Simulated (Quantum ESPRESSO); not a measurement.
# Bands by layer and vacuum level of monolayer T-PbI2, part 2 of 6

Wanted: the bands by layer, the work function or ionisation potential, and valence spectra of monolayer T-PbI2.

Quantum ESPRESSO 7.5; DFT, PBEsol, plane waves, ultrasoft GBRV pseudopotentials, scalar-relativistic (the session's first sound run).

So far, gap on the k-mesh (eV): step 2 (the crystal that the slab is cut from) 2.12.

## Step 3: Relaxing the atoms

System of this step: PbI2. The cell holds 3 atoms: 2 I and 1 Pb. Its edges and angles: a = 4.555 Å, b = 4.555 Å, c = 18.698 Å, α = 90.0°, β = 90.0°, γ = 120.0°. It derives from PbI2. How the cell was made: sheets cut from a layered crystal; 1 sheet. Regions: L1, 1 atom (1 I); L2, 1 atom (1 Pb); L3, 1 atom (1 I). Vacuum lies along c.

The cut or typed positions aren't at rest, and spectra shift with geometry, so the relaxation comes first. A dispersion term is on.

relax.in

```
&control
  calculation = 'relax'
  prefix = 'pes'
  outdir = './tmp'
  pseudo_dir = './pp'
  tprnfor = .true.
  nstep = 45
  forc_conv_thr = 0.00117
/
&system
  ibrav = 0
  nat = 3
  ntyp = 2
  ecutwfc = 40.0
  ecutrho = 200.0
  occupations = 'smearing'
  nbnd = 22
  smearing = 'fd'
  degauss = 0.00147
  vdw_corr = 'dft-d3'
  dftd3_version = 4
/
&electrons
  conv_thr = 1.8e-08
  mixing_beta = 0.3
  electron_maxstep = 120
  mixing_mode = 'local-TF'
/
&ions
/
ATOMIC_SPECIES
I 126.9045 i_pbesol_v1.uspp.F.UPF
Pb 207.2000 pb_pbesol_v1.uspp.F.UPF
CELL_PARAMETERS angstrom
 4.555000000 0.000000000 0.000000000
 -2.277500000 3.944745714 0.000000000
 0.000000000 0.000000000 18.697810000
ATOMIC_POSITIONS crystal
I 0.333333333 0.666666667 0.598883506
Pb 0.000000000 0.000000000 0.500000000
I 0.666666667 0.333333333 0.401116494
K_POINTS automatic
6 6 1 0 0 0
```

Started as:

```sh
$ OMP_NUM_THREADS=1 mpirun -n 4 pw.x -nk 4 -in relax.in > relax.out
```

The log of the run:

```text
[banner, memory and clock lines left out]
Program PWSCF v.7.5 starts

          URL

     Message from routine setup:
     using ibrav=0 with symmetry is DISCOURAGED, use correct ibrav instead

     G-vector sticks info

     bravais-lattice index     =            0
     lattice parameter (alat)  =       8.6077  a.u.
     unit-cell volume          =    2267.2256 (a.u.)^3
     number of atoms/cell      =            3
     number of atomic types    =            2
     number of electrons       =        28.00
     number of Kohn-Sham states=           22
     kinetic-energy cutoff     =      40.0000  Ry
     charge density cutoff     =     200.0000  Ry
     scf convergence threshold =      1.8E-08
     mixing beta               =       0.3000
     number of iterations used =            8  local-TF  mixing
     energy convergence thresh.=      1.0E-04
     force convergence thresh. =      1.2E-03
     Exchange-correlation= SLA  PW   PSX  PSC
                           (   1   4  10   8   0   0   0)
     nstep                     =           45

     celldm(1)=   8.607702  celldm(2)=   0.000000  celldm(3)=   0.000000
     celldm(4)=   0.000000  celldm(5)=   0.000000  celldm(6)=   0.000000

     crystal axes: (cart. coord. in units of alat)
               a(1) = (   1.000000   0.000000   0.000000 )
               a(2) = (  -0.500000   0.866025   0.000000 )
               a(3) = (   0.000000   0.000000   4.104898 )

     reciprocal axes: (cart. coord. in units 2 pi/alat)
               b(1) = (  1.000000  0.577350 -0.000000 )
               b(2) = (  0.000000  1.154701  0.000000 )
               b(3) = (  0.000000 -0.000000  0.243611 )

     PseudoPot. # 1 for I  read from file:
     ./pp/i_pbesol_v1.uspp.F.UPF
     Pseudo is Ultrasoft + core correction, Zval =  7.0
     Generated by new atomic code, or converted to UPF format
     Using radial grid of  893 points,  6 beta functions with:
                l(1) =   0
                l(2) =   0
                l(3) =   1
                l(4) =   1
                l(5) =   2
                l(6) =   2
     Q(r) pseudized with  8 coefficients,  rinner =    1.500   1.500   1.500
                                                       1.500   1.500

     PseudoPot. # 2 for Pb read from file:
     ./pp/pb_pbesol_v1.uspp.F.UPF
     Pseudo is Ultrasoft + core correction, Zval = 14.0
     Generated by new atomic code, or converted to UPF format
     Using radial grid of  899 points,  6 beta functions with:
                l(1) =   0
                l(2) =   0
                l(3) =   1
                l(4) =   1
                l(5) =   2
                l(6) =   2
     Q(r) pseudized with  6 coefficients,  rinner =    1.000   1.000   1.000
                                                       1.000   1.000

     atomic species   valence    mass     pseudopotential
     I                 7.00   126.90450     I ( 1.00)
     Pb               14.00   207.20000     Pb( 1.00)

     12 Sym. Ops., with inversion, found

   Cartesian axes

     site n.     atom                  positions (alat units)
         1        I      tau(   1) = (  -0.0000000   0.5773503   2.4583557  )
         2        Pb     tau(   2) = (   0.0000000   0.0000000   2.0524490  )
         3        I      tau(   3) = (   0.5000000   0.2886751   1.6465423  )

     DFT-D3 Dispersion Correction (3-body terms):
       Reference C6 values for interpolation:

         atom   Coordination number   C6
         I          0.000           703.93
         I          0.997           717.00
         Pb         0.000          1477.63
         Pb         0.938          1266.00
         Pb         1.936          1088.91
         Pb         2.908          1048.37
         Pb         3.910           910.57

       Values used:

         atom   Coordination number  R0_AB[au]  C6      C8
         I          2.650            3.532    717.00  65856.01
         Pb         4.950            4.041    910.57 144158.21
         I          2.650            3.532    717.00  65856.01

         Molecular C6 ( Ry / a.u.^6 ) =      7006.61

     number of k points=     7  Fermi-Dirac smearing, width (Ry)=  0.0015
                       cart. coord. in units 2pi/alat
        k(    1) = (   0.0000000   0.0000000   0.0000000), wk =   0.0555556
        k(    2) = (   0.0000000   0.1924501   0.0000000), wk =   0.3333333
        k(    3) = (   0.0000000   0.3849002   0.0000000), wk =   0.3333333
        k(    4) = (   0.0000000  -0.5773503   0.0000000), wk =   0.1666667
        k(    5) = (   0.1666667   0.2886751   0.0000000), wk =   0.3333333
        k(    6) = (   0.1666667   0.4811252   0.0000000), wk =   0.6666667
        k(    7) = (   0.3333333   0.5773503   0.0000000), wk =   0.1111111

     Dense  grid:   108393 G-vectors     FFT dimensions: (  40,  40, 160)

     Smooth grid:    77489 G-vectors     FFT dimensions: (  36,  36, 144)

     Check: negative core charge=   -0.000004

     Initial potential from superposition of free atoms

     starting charge      27.9977, renormalised to      28.0000

     negative rho (up, down):  1.780E-02 0.000E+00
     Starting wfcs are   17 randomized atomic wfcs +    5 random wfcs

     per-process dynamical memory:    79.6 Mb

     Self-consistent Calculation

     iteration #  1     ecut=    40.00 Ry     beta= 0.30
     Davidson diagonalization with overlap
     ethr =  1.00E-02,  avg # of iterations =  7.9

     Threshold (ethr) on eigenvalues was too large:
     Diagonalizing with lowered threshold

     Davidson diagonalization with overlap
     ethr =  1.72E-04,  avg # of iterations =  7.0

     negative rho (up, down):  1.735E-02 0.000E+00

     total energy              =    -294.32832268 Ry
     estimated scf accuracy    <       0.04671930 Ry

     iteration #  2     ecut=    40.00 Ry     beta= 0.30
     Davidson diagonalization with overlap
     ethr =  1.67E-04,  avg # of iterations =  1.0

     negative rho (up, down):  1.609E-02 0.000E+00

     total energy              =    -294.31688193 Ry
     estimated scf accuracy    <       0.02941504 Ry

     iteration #  3     ecut=    40.00 Ry     beta= 0.30
     Davidson diagonalization with overlap
     ethr =  1.05E-04,  avg # of iterations =  2.0

     negative rho (up, down):  1.736E-02 0.000E+00

     total energy              =    -294.32104607 Ry
     estimated scf accuracy    <       0.00095875 Ry

     iteration #  4     ecut=    40.00 Ry     beta= 0.30
     Davidson diagonalization with overlap
     ethr =  3.42E-06,  avg # of iterations =  5.1

     negative rho (up, down):  1.840E-02 0.000E+00

[...]
k = 0.1667 0.4811 0.0000 (  9678 PWs)   bands (ev):

[...]
k = 0.3333 0.5774 0.0000 (  9618 PWs)   bands (ev):

[...]
1.9481   4.4848   4.8471   4.8471   5.1534   5.8347

     the Fermi energy is    -1.7020 ev

!    total energy              =    -294.32113453 Ry
[...]
smearing contrib. (-TS)   =       0.00000000 Ry
     internal energy E=F+TS    =    -294.32113453 Ry

     The total energy is F=E-TS. E is the sum of the following terms:
     one-electron contribution =    -541.13301497 Ry
     hartree contribution      =     278.36893758 Ry
     xc contribution           =    -158.74935721 Ry
     ewald contribution        =     127.23537443 Ry
     DFT-D3 Dispersion         =      -0.04307436 Ry

     convergence has been achieved in   7 iterations

[...]
Forces acting on atoms (cartesian axes, Ry/au):

     atom    1 type  1   force =     0.00000000    0.00000000   -0.00122962
     atom    2 type  2   force =    -0.00000000    0.00000000    0.00000000
     atom    3 type  1   force =    -0.00000000    0.00000000    0.00122962

     Total force =     0.001739     Total SCF correction =     0.000015
     Energy error            =      7.5E-06 Ry
     Gradient error          =      1.2E-03 Ry/Bohr

     number of scf cycles    =   4
     number of bfgs steps    =   3

     energy             old  =    -294.3211270471 Ry
     energy             new  =    -294.3211345305 Ry

     CASE: energy            _new < energy            _old

     new trust radius        =       0.0042022475 bohr
     new conv_thr            =       0.0000000002 Ry

ATOMIC_POSITIONS (crystal)
I                0.3333333330        0.6666666670        0.5985843786
Pb               0.0000000000        0.0000000000        0.5000000000
I                0.6666666670        0.3333333330        0.4014156214

     XML data file
     NEW-OLD atomic charge density approx. for the potential

     Check: negative core charge=   -0.000004

[...]
per-process dynamical memory:    85.1 Mb

     Self-consistent Calculation

     iteration #  1     ecut=    40.00 Ry     beta= 0.30
[...]
Threshold (ethr) on eigenvalues was too large:
     Diagonalizing with lowered threshold

     Davidson diagonalization with overlap
     ethr =  1.18E-09,  avg # of iterations =  5.0

[...]
total energy              =    -294.32114364 Ry
     estimated scf accuracy    <       0.00000052 Ry

     iteration #  2     ecut=    40.00 Ry     beta= 0.30
     Davidson diagonalization with overlap
     ethr =  1.87E-09,  avg # of iterations =  1.0

     negative rho (up, down):  1.740E-02 0.000E+00

     total energy              =    -294.32114352 Ry
     estimated scf accuracy    <       0.00000035 Ry

     iteration #  3     ecut=    40.00 Ry     beta= 0.30
     Davidson diagonalization with overlap
     ethr =  1.24E-09,  avg # of iterations =  2.0

     negative rho (up, down):  1.739E-02 0.000E+00

     total energy              =    -294.32114357 Ry
     estimated scf accuracy    <       0.00000001 Ry

     iteration #  4     ecut=    40.00 Ry     beta= 0.30
     Davidson diagonalization with overlap
     ethr =  4.90E-11,  avg # of iterations =  1.7

     negative rho (up, down):  1.739E-02 0.000E+00

     total energy              =    -294.32114357 Ry
     estimated scf accuracy    <          4.5E-09 Ry

     iteration #  5     ecut=    40.00 Ry     beta= 0.30
     Davidson diagonalization with overlap
     ethr =  1.62E-11,  avg # of iterations =  1.9

     negative rho (up, down):  1.739E-02 0.000E+00

     total energy              =    -294.32114357 Ry
     estimated scf accuracy    <          1.1E-09 Ry

     iteration #  6     ecut=    40.00 Ry     beta= 0.30
     Davidson diagonalization with overlap
     ethr =  4.06E-12,  avg # of iterations =  3.0

     negative rho (up, down):  1.739E-02 0.000E+00

     total energy              =    -294.32114356 Ry
     estimated scf accuracy    <          5.2E-10 Ry

     iteration #  7     ecut=    40.00 Ry     beta= 0.30
     Davidson diagonalization with overlap
     ethr =  1.87E-12,  avg # of iterations =  3.7

     negative rho (up, down):  1.740E-02 0.000E+00

     total energy              =    -294.32114356 Ry
     estimated scf accuracy    <          2.7E-10 Ry

     iteration #  8     ecut=    40.00 Ry     beta= 0.30
     Davidson diagonalization with overlap
     ethr =  9.65E-13,  avg # of iterations =  2.7

     negative rho (up, down):  1.740E-02 0.000E+00

     End of self-consistent calculation

          k = 0.0000 0.0000 0.0000 (  9665 PWs)   bands (ev):

[...]
0.8051   2.8927   3.2710   3.7272   4.5015   5.1765

          k = 0.0000 0.1925 0.0000 (  9701 PWs)   bands (ev):

[...]
1.0653   3.2560   3.3941   4.0576   4.2508   4.8320

          k = 0.0000 0.3849 0.0000 (  9685 PWs)   bands (ev):

[...]
1.6272   3.2129   3.9256   4.2251   4.9301   5.2803

          k = 0.0000-0.5774 0.0000 (  9688 PWs)   bands (ev):

   -18.5207 -18.4698 -18.4623 -18.4454 -18.4403 -13.9693 -13.8131  -9.8845
    -5.6128  -4.4748  -4.4167  -3.5411  -3.3541  -3.2468   0.6026   1.5010
     1.6834   2.9539   5.0381   5.0453   5.1920   5.4784

          k = 0.1667 0.2887 0.0000 (  9679 PWs)   bands (ev):

   -18.4999 -18.4743 -18.4563 -18.4554 -18.4462 -14.2580 -13.8604  -9.5930
    -4.8401  -4.7151  -3.9870  -3.6116  -3.4105  -2.6753   0.8568   1.0804
     1.4678   3.6008   3.7833   4.0914   4.3784   4.8194

          k = 0.1667 0.4811 0.0000 (  9678 PWs)   bands (ev):

   -18.5115 -18.4780 -18.4581 -18.4485 -18.4428 -13.9848 -13.7977  -9.8691
    -5.4044  -4.8579  -4.4972  -3.6724  -3.4424  -2.8542   1.0720   1.3291
     1.7264   3.4862   4.5936   4.9231   5.0014   5.4508

          k = 0.3333 0.5774 0.0000 (  9618 PWs)   bands (ev):

   -18.4969 -18.4969 -18.4498 -18.4498 -18.4479 -13.8307 -13.8307  -9.9608
    -5.1918  -5.1918  -4.9250  -3.5882  -3.5882  -2.7759   1.3487   1.3487
     1.9528   4.4816   4.8448   4.8448   5.1532   5.8349

     the Fermi energy is    -1.7013 ev

!    total energy              =    -294.32114356 Ry
     estimated scf accuracy    <          3.1E-11 Ry
     smearing contrib. (-TS)   =       0.00000000 Ry
     internal energy E=F+TS    =    -294.32114356 Ry

     The total energy is F=E-TS. E is the sum of the following terms:
     one-electron contribution =    -541.44505517 Ry
     hartree contribution      =     278.52595178 Ry
     xc contribution           =    -158.75068769 Ry
     ewald contribution        =     127.39173723 Ry
     DFT-D3 Dispersion         =      -0.04308971 Ry

     convergence has been achieved in   8 iterations

     negative rho (up, down):  1.740E-02 0.000E+00

     Forces acting on atoms (cartesian axes, Ry/au):

     atom    1 type  1   force =     0.00000000    0.00000000   -0.00092084
     atom    2 type  2   force =     0.00000000    0.00000000    0.00000000
     atom    3 type  1   force =    -0.00000000   -0.00000000    0.00092084

     Total force =     0.001302     Total SCF correction =     0.000002
     Energy error            =      9.0E-06 Ry
     Gradient error          =      9.2E-04 Ry/Bohr

     bfgs converged in   5 scf cycles and   4 bfgs steps
     (criteria: energy <  1.0E-04 Ry, force <  1.2E-03 Ry/Bohr)

     End of BFGS Geometry Optimization

     Final energy             =    -294.3211435596 Ry

     File ./tmp/pes.bfgs deleted, as requested
Begin final coordinates

ATOMIC_POSITIONS (crystal)
I                0.3333333330        0.6666666670        0.5985843786
Pb               0.0000000000        0.0000000000        0.5000000000
I                0.6666666670        0.3333333330        0.4014156214
End final coordinates

     XML data file, charge density, pseudopotentials, collected wavefunctions

                                        0.00s GPU  (     328 calls)
```

The job ended after 1.8 min (4 MPI ranks of Arm Neoverse N1, shared host).

Relaxation path:

| step | energy less that of the first step (eV) | largest force (eV/Å) |
| --- | --- | --- |
| 1 | 0.0000 | 0.0437 |
| 2 | -0.0001 | 0.0405 |
| 3 | -0.0002 | 0.0369 |
| 4 | -0.0003 | 0.0316 |
| 5 | -0.0004 | 0.0237 |

The relaxed structure:

```
CELL_PARAMETERS angstrom
4.55500 0.00000 0.00000
-2.27750 3.94474 0.00000
0.00000 0.00000 18.69781
ATOMIC_POSITIONS crystal
I 0.33333 0.66667 0.59858
Pb 0.00000 0.00000 0.50000
I 0.66667 0.33333 0.40142
```

Numbers from this step:

```
free energy       : -4004.4432 eV
Fermi energy      : -1.701 eV
gap on the k-mesh : 2.449 eV
```

First to last step the energy falls by 0.000 eV; the largest move, 0.006 Å, is that of I3 and 1 other atom alike.

(Part 2 of 6 ends here.)

[Logs are printed without paths, hosts, clocks, repeated set-up lines and the standing remarks that a program may print on its own settings, such as how far it seeks lower states.]

[Hosts, paths, dates, database ids (printed as entryN), source tags and the programs' standing remarks are cut or masked in the printed files.]

[Maps of the electrostatic potential energy from the unnamed code leave out the sawtooth potential of an applied field or a dipole correction, so their vacuum need not be flat; work functions include it.]
